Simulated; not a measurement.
**Li2TeO3 (C2/m):H_i (+1), local modes and isotope shifts**

Aim: the vibrational modes that H_i brings to Li2TeO3 (C2/m) at charge +1. Model: a cell of 48 host atoms with 1 H put in, relaxed beforehand.

Method: plane-wave PAW DFT, PBEsol; finite-displacement force constants among the atoms nearest to a defect, the others at rest.

## (1) Starting point

The cell holds 49 atoms: 16 Li, 8 Te, 24 O and 1 H. Cell: a = 10.792 Å, b = 10.792 Å, c = 12.982 Å, α = 92.3°, β = 92.3°, γ = 123.5°. It derives from Li2TeO3 (space group C2/m). Vacuum lies along c. Nearest the centre at fractional (0.132, 0.368, 0.500): H49 at 3.89 Å, Te6 at 5.05 Å, Te29 at 5.10 Å, O7 at 5.15 Å, Te5 at 5.17 Å, O8 at 5.26 Å, Te18 at 5.31 Å, O22 at 5.41 Å. The cell carries charge +1.

The cell's shortest repeat is 10.2 Å.

## (2) Vibrational modes, charge +1

Forces under small displacements give the force constants. A mode that lives on the defect needs only the atoms around it, at up to six displacements each.

The 5 atoms nearest to the defect's light atom are displaced in turn, the others stay at rest.

Contents of phon.qp1/input.yaml:

```yaml
crystal:
  lattice:
    - [5.10675027, -9.50697189, -0.00558154]
    - [5.10675027, 9.50697189, -0.00558154]
    - [-1.08167048, 0.0, 12.9371178]
  atoms:
    - { symbol: Li, position: [0.18442920462, 0.02092147341, 0.06510376495] }
    - { symbol: Li, position: [0.02653808357, 0.17438654755, 0.06735741929] }
    - { symbol: Li, position: [0.47917883013, 0.31644466666, 0.92387049401] }
    - { symbol: Li, position: [0.32895288815, 0.4681730616, 0.92972192934] }
    - { symbol: Te, position: [0.37053619837, 0.36104233034, 0.16425725663] }
    - { symbol: Te, position: [0.13551878158, 0.12875220817, 0.82609123478] }
    - { symbol: O, position: [0.31795435198, 0.30964671807, 0.85477630882] }
    - { symbol: O, position: [0.18800964739, 0.1803523618, 0.13542534892] }
    - { symbol: O, position: [0.48973446147, 0.33315563672, 0.0781977146] }
    - { symbol: O, position: [0.16394167981, 0.00522835077, 0.90790991422] }
    - { symbol: O, position: [0.34179288438, 0.48415693367, 0.08202737333] }
    - { symbol: O, position: [0.01630682933, 0.15692954235, 0.91210795131] }
    - { symbol: Li, position: [0.18022714362, 0.50600078727, 0.07376724355] }
    - { symbol: Li, position: [0.01209510683, 0.67410590871, 0.07376632661] }
    - { symbol: Li, position: [0.49285643726, 0.82301009348, 0.92201000809] }
    - { symbol: Li, position: [0.3291264954, 0.98675673596, 0.92202142856] }
    - { symbol: Te, position: [0.36556768712, 0.85945854978, 0.1518691085] }
    - { symbol: Te, position: [0.13833518975, 0.6322255493, 0.85557814369] }
    - { symbol: O, position: [0.31655968967, 0.81044217481, 0.8542762976] }
    - { symbol: O, position: [0.18646126062, 0.68035495029, 0.10696494686] }
    - { symbol: O, position: [0.49377778075, 0.837236878, 0.07256164368] }
    - { symbol: O, position: [0.15910273213, 0.49224640242, 0.91154736237] }
    - { symbol: O, position: [0.34334013832, 0.98767123292, 0.07256969195] }
    - { symbol: O, position: [-0.00166124554, 0.65297410434, 0.91153907039] }
    - { symbol: Li, position: [0.68685280768, 0.02288441314, 0.06456172674] }
    - { symbol: Li, position: [0.52900398903, 0.18074130551, 0.06456879352] }
    - { symbol: Li, position: [0.96669830547, 0.29929081118, 0.92877830415] }
    - { symbol: Li, position: [0.8053670669, 0.46055721497, 0.92878170429] }
    - { symbol: Te, position: [0.86416552948, 0.35805336103, 0.16470134036] }
    - { symbol: Te, position: [0.64460615412, 0.13848988712, 0.82242794231] }
    - { symbol: O, position: [0.82690392608, 0.32079578471, 0.8524817896] }
    - { symbol: O, position: [0.68298417982, 0.17686497193, 0.1360492393] }
    - { symbol: O, position: [0.98510122602, 0.32841946761, 0.08102643924] }
    - { symbol: O, position: [0.67164831952, 0.01652575963, 0.90616157042] }
    - { symbol: O, position: [0.83451832142, 0.47897803427, 0.08102433405] }
    - { symbol: O, position: [0.5226468146, 0.16553398329, 0.90617099575] }
    - { symbol: Li, position: [0.68050015964, 0.52042929465, 0.06736305869] }
    - { symbol: Li, position: [0.52703625149, 0.67832522087, 0.0650909583] }
    - { symbol: Li, position: [0.97429648727, 0.82285163817, 0.92972572241] }
    - { symbol: Li, position: [0.82256920031, 0.9730812514, 0.92386162781] }
    - { symbol: Te, position: [0.86715766665, 0.86442481438, 0.16424518966] }
    - { symbol: Te, position: [0.6348555602, 0.62940102258, 0.82609093213] }
    - { symbol: O, position: [0.81575221553, 0.81182990574, 0.85478831937] }
    - { symbol: O, position: [0.68646429529, 0.68190193481, 0.13541949094] }
    - { symbol: O, position: [0.99026489994, 0.83567379241, 0.08201676573] }
    - { symbol: O, position: [0.66302234281, 0.51018729582, 0.91211433977] }
    - { symbol: O, position: [0.83927524978, 0.98362353906, 0.07818328331] }
    - { symbol: O, position: [0.51133034959, 0.6578248283, 0.90790715782] }
    - { symbol: H, position: [0.07620667951, 0.57007805289, 0.73021364495] }
  host:
    repeats: [2, 2, 1]
    atoms:
      - { symbol: Li, position: [0.36180761, 0.04727223, 0.07026597] }
      - { symbol: Li, position: [0.04727223, 0.36180761, 0.07026597] }
      # ... 10 more atoms of the perfect host
total_charge: 1
basis:
  ecutwfc: 420
  xc_grid: 2
hamiltonian:
  xc: pbesol
kpoints:
  mp_grid: { grid: [1, 1, 1] }
scf:
  occupations: { method: fermi_dirac, width: 0.01 }
  max_iter: 100
output: {}
checkpoint:
  read: "../qp1.relax_smeared.run"
  write: "../phon.qp1.run"
  compress: false
  write_wavefunctions: false
  write_every: 100000
phonons:
  supercell: [1, 1, 1]
  displaced_sites: [17, 18, 21, 23, 48]
```

Command:

```sh
> dft run input.yaml --threads 4 --pin off --max-ram 7536MiB --backend cpu --events-out ev --progress --plain --runs-dir out
```

Numbers of over 12 decimals in the logs are rounded to 6 here.

Log:

```text
[... repeated set-up lines and file paths are left out, and long positions are rounded to six places ...]
Engine: dft, x86_64-unknown-linux-gnu
Pseudopotentials: kind: paw
Pseudopotential: Li, paw, valence charge 3, recommended cutoff 420 eV (normal), Li.paw
Pseudopotential: Te, paw, valence charge 16, recommended cutoff 420 eV (normal), Te.paw
Pseudopotential: O, paw, valence charge 6, recommended cutoff 420 eV (normal), O.paw
Pseudopotential: H, paw, valence charge 1, recommended cutoff 420 eV (normal), H.paw
Functional definition: PBEsol
  exchange = pbesol_x
  correlation = pbesol_c
Crystal: 49 atoms, lattice volume = 1256.072 Å³
Basis set: ecut = 420 eV, 24525 PW (Γ), exchange–correlation on 150×150×180 points (8 copies of the dense FFT grid, shifted against one another)
Bands: 209, of which v1, the nominal top of the filled ones, is band 160 counted from 1 (159 counted from 0)
Symmetry: 1 space group operations
k-points: 1
Non-local potential: Li, projectors of the file, l = 0: 3, l = 1: 2, l = 2: 1
Non-local potential: Te, projectors of the file, l = 0: 2, l = 1: 2, l = 2: 2, l = 3: 2
Non-local potential: O, projectors of the file, l = 0: 2, l = 1: 2, l = 2: 1
Non-local potential: H, projectors of the file, l = 0: 2, l = 1: 1
PAW form: soft (Blöchl's): semilocal exchange-correlation on the pseudo side does not see the compensation charge
PAW frozen core: Te, regenerated for the run's functional, and the local potential with it (the file was generated under x = pbe(κ = 0.804, μ = 0.219515), c = pbe(β = 0.066725))
PAW frozen core: O, regenerated for the run's functional, and the local potential with it (the file was generated under x = pbe(κ = 0.804, μ = 0.219515), c = pbe(β = 0.066725))
PAW one-centre angular grid: Li, 110 points (default); XC on 64 Gauss nodes
PAW one-centre angular grid: Te, 590 points (default); XC on 64 Gauss nodes
PAW one-centre angular grid: O, 110 points (default); XC on 64 Gauss nodes
PAW one-centre angular grid: H, 110 points (default); XC on 64 Gauss nodes
Initial density: read from a saved state, or passed on in memory by an earlier SCF of this step, an earlier step, the calling program or the single point that the run made first
Stability of the state it starts from, as read at its close in the unpolarized treatment: not read negative (Ritz values of 1 − χ₀K, real part plus size of imaginary part, from 1.1 to 1.6, by its mixing steps under no symmetry)
Initial wavefunctions: those read from a saved state, or passed on in memory by an earlier step or the calling program
Functional: x = pbesol(κ = 0.804, μ = 0.123457), c = pbesol(β = 0.046)
iter 1 solved again at ethr=2.52e-11 eV; its pass at ethr=3.10e-3 eV (dr2=8.07e-8 eV) is discarded
SCF iter   1: F=—  HF=-71953.416132 eV  |F-HF|=—  |Δ(HF+E_count)|=         —  Δρ=2.98e-6  dr2=8.09e-8  ethr=2.52e-11  ⟨swp⟩=2.0  Hψ=582  notcnv=0
preconditioner: auto → Resta (q_TF=auto, 2.172 Å⁻¹)  ε∞=2.4  [insulator: Δε(μ)=2.172 eV  Ē_g=12.703 eV  σ=0.010 eV  W_gap=1.00  n_scr=216 (ndim 8)  ℏωp=15.1 eV  f_vac=0.493  D(μ)=0.00/eV (n_scr^D=0)  ε∞_Penn≈2.4  vacuum switching on, ρ_ref=1.2e-2 e/Å³]
SCF iter   2: F=—  HF=-71953.416132 eV  |F-HF|=—  |Δ(HF+E_count)|=   2.38e-8  Δρ=1.77e-6  dr2=2.94e-8  ethr=2.52e-11  ⟨swp⟩=2.0  Hψ=310  notcnv=0
SCF iter   3: F=—  HF=-71953.416132 eV  |F-HF|=—  |Δ(HF+E_count)|=   7.33e-9  Δρ=9.67e-7  dr2=9.41e-9  ethr=9.18e-12  ⟨swp⟩=3.0  Hψ=302  notcnv=0
SCF iter   4: F=—  HF=-71953.416132 eV  |F-HF|=—  |Δ(HF+E_count)|=   7.03e-9  Δρ=3.64e-7  dr2=1.56e-9  ethr=2.94e-12  ⟨swp⟩=2.0  Hψ=299  notcnv=0
SCF iter   5: F=—  HF=-71953.416132 eV  |F-HF|=—  |Δ(HF+E_count)|=  4.07e-10  Δρ=8.25e-8  dr2=6.76e-11  ethr=1.00e-12  ⟨swp⟩=2.0  Hψ=270  notcnv=0
SCF iter   6: F=-71953.416132 eV  HF=-71953.416132 eV  |F-HF|=1.02e-10  |Δ(HF+E_count)|=  2.91e-11  Δρ=4.66e-8  dr2=2.73e-11  ethr=1.00e-12  ⟨swp⟩=4.0  Hψ=633  notcnv=0
[...]
SCF 7 converged in 10 iterations: F = -71953.416087 eV  dr2 = 1.01e-13
[...]
SCF 8 converged in 10 iterations: F = -71953.415975 eV  dr2 = 6.05e-12
[...]
SCF 9 converged in 7 iterations: F = -71953.415981 eV  dr2 = 5.22e-12
[...]
SCF 10 converged in 10 iterations: F = -71953.415962 eV  dr2 = 3.10e-12
[...]
SCF 11 converged in 7 iterations: F = -71953.415963 eV  dr2 = 5.63e-12
[...]
SCF 12 converged in 11 iterations: F = -71953.416033 eV  dr2 = 2.21e-13
[...]
SCF 13 converged in 7 iterations: F = -71953.416030 eV  dr2 = 5.91e-12
[...]
SCF 14 converged in 9 iterations: F = -71953.416101 eV  dr2 = 4.28e-12
[...]
SCF 27 converged in 8 iterations: F = -71953.416105 eV  dr2 = 4.57e-12
[...]
SCF 28 converged in 10 iterations: F = -71953.416054 eV  dr2 = 4.87e-12
[...]
SCF 29 converged in 7 iterations: F = -71953.416051 eV  dr2 = 6.20e-12
[...]
SCF 30 converged in 9 iterations: F = -71953.416105 eV  dr2 = 3.38e-12
[...]
SCF 31 converged in 8 iterations: F = -71953.416105 eV  dr2 = 3.77e-12
SCF converged after 6 iterations
Free energy (F): -71953.416132 eV
Harris-Foulkes:  -71953.416132 eV  (|F-HF|=1.02e-10)
Internal energy: -71953.416132 eV  (E = F + TS)
E sigma→0 (E₀):  -71953.416132 eV
Fermi energy:    0.369586 eV
--- Per-component energies (eV) ---
  E_band       = -5805.089204
  E_kinetic    = 6025.529211
  E_local      = -84703.191866  (includes V_loc(G=0)·N_el)
  E_nonlocal   = -1822.865472
  E_hartree    = 41053.943751
  E_xc         = -2909.592886
  E_vxc        = -3302.780992  (∫ρ·V_xc dr)
  E_paw        = -40665.208743  (= ΣΔE_a)
  E_vpaw       = -4109.723543  (= ΣTr[D̂ρ^β])
  E_aug_tail   = 0.055831  (compensation charges beyond the density's cutoff)
  E_ewald      = 11064.068610
  E_core_change = 3.845431  (= ΣΔE_core)
  E_smearing   = -0.000000  (= −TS)
  E_closure    = -0.000000  (closes the sum)
  E_deformation_potential = 6.918094  (in the stress; not in F)
  Σ components = -71953.416132   (vs F -71953.416132, Δ=0.00e0)
--- Forces (eV/Å), atoms counted from 1 ---
  atom   1  Li     0.00016585     0.00092839     0.00014246
  atom   2  Li     0.00031632     0.00044103    -0.00024035
  [... 2 atoms left out ...]
  atom   5  Te    -0.00048034     0.00113441     0.00009553
  atom   6  Te     0.00040562    -0.00054019    -0.00134716
  atom   7  O     -0.00026908     0.00025756     0.00048596
  atom   8  O     -0.00004011    -0.00027570     0.00041187
  [... 9 atoms left out ...]
  atom  18  Te    -0.00104640    -0.00010342     0.00052203
  [... 3 atoms left out ...]
  atom  22  O     -0.00107093    -0.00063162     0.00004863
  [... 6 atoms left out ...]
  atom  29  Te    -0.00096511    -0.00026705    -0.00030630
  [... 1 atom left out ...]
  atom  31  O      0.00160832    -0.00045262     0.00095877
  [... 1 atom left out ...]
  atom  33  O      0.00058822     0.00019334    -0.00016258
  [... 15 atoms left out ...]
  atom  49  H      0.00025999     0.00015930     0.00186841
  max |Σ_I F_I| component: 1.31e-5 eV/Å
--- Band table (eV) ---
  k-point 0: bands = ["-42.6408", "-42.6367", "-42.5546", "-42.5492", [... 201 left out ...] "8.3896", "8.4910", "8.5482", "8.5620"]
--- Phonons: 30 displaced members + reference (amplitude 0.0025 Å, Σ member SCF iterations 263) ---
  symmetry images taken by strict's conditions (phonons.symmetry_images: auto; settled by no image being taken that strict refuses)
  force constants formed among 5 of 49 sites (Te 17, O 18, O 21, O 23, H 48); the other 44 at rest. The modes move the named sites alone.
  the frequencies, the zero-point energy and the sums are of the block with the acoustic sum rule laid on its rows. Row sums over every site: 5.9e-4 eV/Å² at the most
  transpose residual: 2.1e-4 eV/Å²
  largest component of a force at the reference: 2.1e-3 eV/Å on a named site, 2.9e-3 eV/Å on a site at rest
  frequencies among the named sites at Γ of the cell (cm⁻¹): 79.57 98.89 106.99 187.94 192.64 251.85 288.93 341.09 343.32 602.85 642.11 784.14 804.80 812.42 1954.40
  unstable modes among the named sites: 0
  frequencies as built, with no sum rule (cm⁻¹): 79.56 98.89 106.99 187.92 192.63 251.85 288.93 341.10 343.32 602.89 642.15 784.14 804.80 812.42 1954.39
  zero-point energy: 0.464441 eV/cell   skipped modes (ω ≤ 0): 0
  not written: the harmonic force-constant file, the file of eigenvectors (these modes' are written with the force constants), the density of states and the dispersion, which are of every site
```

It took 1.8 min on 4 threads of Intel Xeon Platinum 8488C (Sapphire Rapids), shared host; peak memory 1.4 GiB; 6.4 min of CPU time.

The column dr2 measures how far the density is from self-consistency, as an energy; F and HF (Harris–Foulkes) agree once it is small.

Frequencies (cm⁻¹): 80, 99, 107, 188, 193, 252, 289, 341, 343, 603, 642, 784, 805, 812, 1954.

The highest modes, neighbours within 0.3 cm⁻¹ together, with the atoms that hold the largest share of the mass-weighted motion:

```
mode (cm⁻¹)  modes  mostly on  share
       1954      1        H49   0.99
        812      1  2 O atoms   0.85
        805      1  3 O atoms   0.87
        784      1  3 O atoms   0.95
        642      1        H49   0.94
        603      1        H49   0.94
        343      1  3 O atoms   0.97
        341      1  2 O atoms   0.94
        289      1  3 O atoms   0.90
        252      1  3 O atoms   0.99
        193      1  2 O atoms   0.95
        188      1  3 O atoms   0.95
```

Displacements in the mode at 1954 cm⁻¹, the longest set to 1:

```
atom      x     y      z
 H49  -0.29  0.00  -0.96
```

The same force constants with one atom's mass changed (harmonic; one of equivalent atoms and modes; a selection: the three modes with most weight on each atom were tried, and rows pass where the shift fits the atom's share). 0.113 u is the muon, whose zero-point motion makes the harmonic value poor.

```
atom  mass (u)  new mass (u)  mode (cm⁻¹)  with the new mass (cm⁻¹)  old over new
 H49     1.008         0.113         1954                      5805         0.337
 H49     1.008         0.113          642                      1870         0.343
 H49     1.008         0.113          603                      1753         0.344
 H49     1.008         2.014         1954                      1388         1.408
 H49     1.008         2.014          642                       468         1.371
 H49     1.008         2.014          603                       442         1.365
 H49     1.008         3.016         1954                      1140         1.715
 H49     1.008         3.016          642                       397         1.617
 H49     1.008         3.016          603                       380         1.587
 O22    15.999        17.999          193                       190         1.016
```

## (3) Results

| Property | Result |
| --- | --- |
| atoms displaced | 5 |
| highest modes | 1954, 812, 805, 784 cm⁻¹ |
| highest mode lies on | H49, share 0.99 |

**Reading.** The highest mode among the displaced atoms lies at 1954 cm⁻¹, with a share of 0.99 on H49. More than 3 % above the host's highest zone-centre mode (778 cm⁻¹, from a linear-response run of the host's unit cell, which may be at another functional or a lower cutoff, so it is good to some per cent) lie 1954 cm⁻¹ (H49), 812 cm⁻¹ (2 O atoms), 805 cm⁻¹ (3 O atoms). A mode above the host's spectrum can't spread into the crystal, and holding atoms can only lower the highest mode, so that one is local unless the host has higher modes off the zone centre. In the relaxed cell the nearest neighbours of H49 are Te18 at 1.70 Å, O22 at 2.80 Å and O24 at 2.80 Å. Deuterium moves the 1954 cm⁻¹ mode to 1388 cm⁻¹, a ratio of 1.408 against √2 = 1.414 for a hydrogen on a fixed wall. These values are harmonic: anharmonicity lowers a free stretch of hydrogen by some per cent, and for hydrogen in a short hydrogen bond or a bridge it is much larger. Limits: harmonic modes at zero temperature, the far atoms held, one cell of 49 atoms sampled at the zone centre, and PBEsol's own bond lengths, which move frequencies by a few per cent.

[Logs are printed without paths, hosts, clocks, repeated set-up lines and the standing remarks that a program may print on its own settings, such as how far it seeks lower states.]

[Hosts, paths, dates, database ids (printed as entryN), source tags and the programs' standing remarks are cut or masked in the printed files.]

[For some hosts the program warned that the k-mesh of the response run may be too coarse for force constants and the static dielectric constant; such warnings are not shown here.]
